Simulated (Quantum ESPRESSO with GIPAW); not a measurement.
# Diamagnetic susceptibility of the valence shells of Cs₂KYF₆ and the uniform NMR shielding in a spherical sample

## Problem

Cs₂KYF₆ is a cubic elpasolite (space group Fm-3m), an insulator built of closed-shell ions. In a magnetic field it acquires a weak magnetisation opposed to the field. Anyone who compares calculated NMR shieldings with spectra needs this magnetisation, because the uniform part of the field it induces depends on the shape of the sample and has to be added to the part that varies within the unit cell.

Treat the crystal as Cs⁺, K⁺, Y³⁺ and F⁻ ions, and count only the outermost filled s and p shell of each.

| quantity | symbol | value | unit | origin |
| --- | --- | --- | --- | --- |
| volume per formula unit | $v$ | 210.6 | Å³ | from the cell |

Constants: $m_0$ = 9.1094×10⁻³¹ kg; $N_A$ = 6.0221×10²³ 1/mol; $e$ = 1.6022×10⁻¹⁹ C; $a_B$ = 0.52918 Å.

Slater's rules give the screening $S$ of an s or p electron: 0.35 for each other electron of its own group, 0.85 for each electron of the shell below, and 1.00 for each deeper one. The effective quantum number $n^*$ is 2, 3, 3.7 and 4.0 for the second to the fifth shell.

1. Derive the molar susceptibility of closed-shell ions from the Larmor rotation of their electrons.
2. Find the mean square radii of the four kinds of shell, and from them the molar susceptibility.
3. Find the uniform part of the shielding in a spherical sample.
4. Judge the estimate against a linear-response calculation. What does the comparison say about this crystal?

## From Larmor rotation to a susceptibility

A field $B$ along $z$ sets the electron cloud rotating at the angular frequency $eB/2m_0$. Each electron thereby gains the moment

$$
\mu=-\frac{e^2}{4m_0}\langle x^2+y^2\rangle B=-\frac{e^2}{6m_0}\langle r^2\rangle B .
$$

The second form assumes a spherical shell, for which $\langle x^2+y^2\rangle=\tfrac23\langle r^2\rangle$, with $r$ measured from the ion's own nucleus. Bonding that makes the charge non-spherical adds a positive Van Vleck term, which is dropped here.

Summed over the electrons of a formula unit and taken per mole, in cgs volume units, this gives

$$
\chi_M=-N_A\frac{\mu_0}{4\pi}\frac{e^2}{6m_0}\sum\langle r^2\rangle .
$$

The SI susceptibility is larger by the factor $4\pi$.

The radii come from Slater orbitals, whose radial part is $r^{n^*-1}\exp[-(Z-S)r/(n^*a_B)]$. The s and p electrons of a shell share this function, and its mean square radius is

$$
\langle r^2\rangle=\frac{n^{*2}(n^*+\tfrac12)(n^*+1)}{(Z-S)^2}\,a_B^2 .
$$

## The size of the ions

For Cs⁺ the rules give $S=7\times0.35+18\times0.85+28\times1.00=45.75$. The other ions follow in the same way.

Shells of the ions that the datasets treat as valence (bare cations drop out); Slater's rules: 0.35 for each other electron of the group (0.30 in 1s); for s and p, 0.85 for the shell below and 1.00 for deeper ones; for d and f, 1.00 for all groups before; n* = 1, 2, 3, 3.7, 4.0, 4.2 (formal charges and Slater's rules, model):

| ion | per formula unit | group | electrons | Z | screening S | n* |
| --- | --- | --- | --- | --- | --- | --- |
| Cs⁺ | 2 | 5s5p | 8 | 55 | 45.75 | 4.000 |
| Y³⁺ | 1 | 4s4p | 8 | 39 | 27.75 | 3.700 |
| K⁺ | 1 | 3s3p | 8 | 19 | 11.25 | 3 |
| F⁻ | 6 | 2s2p | 8 | 9 | 4.150 | 2 |

Let $u$ be the sum of $\langle r^2\rangle/a_B^2$ over all electrons of one kind of shell in the formula unit. Each ion contributes eight electrons.

For the two Cs⁺ ions:

$$
u_1=\frac{2\times8\times4.000^2\times4.500\times5.000}{9.250^2}=67.32
$$

For Y³⁺:

$$
u_2=\frac{8\times3.700^2\times4.200\times4.700}{11.25^2}=17.08
$$

For K⁺:

$$
u_3=\frac{8\times3^2\times3.5\times4}{7.750^2}=16.78
$$

For the six F⁻ ions:

$$
u_4=\frac{6\times8\times2^2\times2.5\times3}{4.850^2}=61.22
$$

Caesium and fluorine each supply about two fifths of the total: caesium through the size of its shell, fluorine through the number of its ions.

## The molar susceptibility

The constants combine into a prefactor, with $\mu_0/4\pi=10^{-7}\ \mathrm{T\,m/A}$ and $1\ \mathrm{m^3}=10^{6}\ \mathrm{cm^3}$:

$$
\begin{aligned}
c&=N_A\frac{\mu_0}{4\pi}\frac{e^2a_B^2}{6m_0}\\
&=\frac{6.0221\times10^{23}\times10^{-7}\times(1.6022\times10^{-19})^2\times(0.52918\times10^{-10})^2}{6\times9.1094\times10^{-31}}\ \mathrm{m^3/mol}\\
&=0.7920\times10^{-6}\ \mathrm{cm^3/mol}.
\end{aligned}
$$

The susceptibility is then

$$
\begin{aligned}
\chi_M&=-0.7920\times10^{-6}\times(67.32+17.08+16.78+61.22)\ \mathrm{cm^3/mol}\\
&=-129\times10^{-6}\ \mathrm{cm^3/mol}.
\end{aligned}
$$

## The uniform field in a sphere

Division by the molar volume, with $1\ \text{Å}^3=10^{-24}\ \mathrm{cm^3}$, gives the dimensionless volume susceptibility:

$$
\chi_V=\frac{\chi_M}{vN_A}=\frac{-129\times10^{-6}}{210.6\times10^{-24}\times6.0221\times10^{23}}=-1.02\times10^{-6}.
$$

In cgs units a magnetisation $M$ contributes $4\pi M$ to the field inside the sample, and the demagnetising field of a sphere takes away $\tfrac{4\pi}{3}M$. The remainder is $\tfrac{8\pi}{3}\chi_VB$. Shielding is counted positive when the induced field opposes the applied one, so

$$
\sigma_{\mathrm{bulk}}=-\frac{8\pi}{3}\chi_V=-\frac{8\pi}{3}\times(-1.02\times10^{-6})=8.55\ \mathrm{ppm}.
$$

This part is the same for every nucleus in the sample and drops out of the difference between two sites. It is not the full shielding of any nucleus, which also contains the part of the induced field that varies within the cell.

| step | symbol | value | unit |
| --- | --- | --- | --- |
| prefactor N_A (μ₀/4π) e² a₀²/6m, in 10⁻⁶ cm³/mol | $c$ | 0.7920 | 10⁻⁶ cm³/mol |
| Σ⟨r²⟩/a₀² of Cs⁺ 5s5p, per formula unit | $u_1$ | 67.32 | – |
| Σ⟨r²⟩/a₀² of Y³⁺ 4s4p, per formula unit | $u_2$ | 17.08 | – |
| Σ⟨r²⟩/a₀² of K⁺ 3s3p, per formula unit | $u_3$ | 16.78 | – |
| Σ⟨r²⟩/a₀² of F⁻ 2s2p, per formula unit | $u_4$ | 61.22 | – |
| molar susceptibility | $\chi_M$ | −129 | 10⁻⁶ cm³/mol |
| volume susceptibility, cgs | $\chi_V$ | −1.02 | 10⁻⁶ |
| shielding from the uniform part, spherical sample | $\sigma_{bulk}$ | 8.55 | ppm |

## What the comparison says about the crystal

| quantity | estimate | reference | unit | estimate less reference |
| --- | --- | --- | --- | --- |
| molar susceptibility per formula unit | −129 | −119 (a) | 10⁻⁶ cm³/mol | −10 (−8.4 %) |
| molar susceptibility per formula unit | −129 | −119 (b) | 10⁻⁶ cm³/mol | −10 (−8.4 %) |

(a) Full calculation: Quantum ESPRESSO with GIPAW, PBEsol, k mesh 3×3×3, GIPAW linear response, valence electrons of the datasets, scalar-relativistic, structure relaxed in this work, starting from the measured cell, first of the program's two expressions.

(b) Full calculation: Quantum ESPRESSO with GIPAW, PBEsol, k mesh 3×3×3, GIPAW linear response, valence electrons of the datasets, scalar-relativistic, structure relaxed in this work, starting from the measured cell, second expression; the spread shows the neglect of augmentation terms.

The reference is itself computed: a density-functional linear-response calculation with the PBEsol functional, for the same valence electrons. Its two expressions for the susceptibility agree to the printed digits. This suggests that the augmentation terms it neglects matter little, though an error common to both expressions would not show. Only the atomic positions were relaxed; the cell was held fixed. The comparison rests on a single k mesh and a single functional, so it gives no measure of the error that these choices bring into the reference.

The estimate is too diamagnetic by 8.4 %, a figure formed from rounded susceptibilities, so its last digit carries no weight. The dropped Van Vleck term is positive, and leaving it out errs in this direction. The full calculation shows a strong paramagnetic response at yttrium, whose nucleus is shielded far less than by its core electrons alone, as expected when filled fluorine 2p states mix with the empty 4d states of yttrium. This does not give the size of the missing term, however: the shielding of a nucleus depends mainly on currents close to it, whereas the susceptibility gives more weight to those farther out.

The radii are uncertain as well, and a single total cannot test them one by one. Since $\langle r^2\rangle$ varies as $(Z-S)^{-2}$, lowering the screening of Cs⁺ by one unit reduces its term by roughly 20 %, or about $10\times10^{-6}\ \mathrm{cm^3/mol}$; raising it by one unit enlarges the term by somewhat more. Either change is comparable with the whole miss, and the comparison does not say in which direction the caesium radius errs. For fluoride, a single Slater function lacks the loose tail of the free ion, while the crystal compresses the real one, and the total does not separate these effects either. Errors of opposite sign may therefore cancel in the sum.

The total susceptibility of Cs₂KYF₆ is thus close to the sum over spherical closed-shell ions with Slater radii. This is compatible with a strongly ionic fluoride, but it does not show that the crystal leaves its ions undisturbed or that each radius is right, since only the total was compared. For the valence shells of this crystal the simple model comes within a tenth of the linear-response calculation, which in the uniform shielding means a difference of somewhat less than 1 ppm.

A measured susceptibility would also include the inner shells. By the same rules a 4d electron of Cs⁺ has $Z-S\approx16$ and $\langle r^2\rangle\approx1\,a_B^2$, so the twenty such electrons in the formula unit would add roughly a tenth to the diamagnetism. The model fails altogether once ions with open shells are present: if a magnetic lanthanide replaces yttrium, its paramagnetism must be treated separately and can easily outweigh the diamagnetism found here.

Measured cost of this study's runs, whether or not they are used above (PBEsol, Cs2KYF6, 10 atoms, k-mesh 3×3×3), all on 4 MPI ranks of Arm Neoverse V1, shared host:

| program | run | cutoff | wall time |
| --- | --- | --- | --- |
| Quantum ESPRESSO's pw.x | SCF | 55 Ry | 34 s |
| Quantum ESPRESSO's pw.x | relaxation of atoms | 50 Ry | 98 s |
| Quantum ESPRESSO | SCF | 55 Ry | 37 s |
| Quantum ESPRESSO's gipaw.x | NMR shieldings | 55 Ry | 3.9 min |

Each time is that of one step. Some steps read the files of earlier runs, which need not all be listed here.

[Starting structures of one or more of these runs were taken from the Crystallography Open Database.]

[This study's Quantum ESPRESSO runs used a patched development version (8.0dev).]
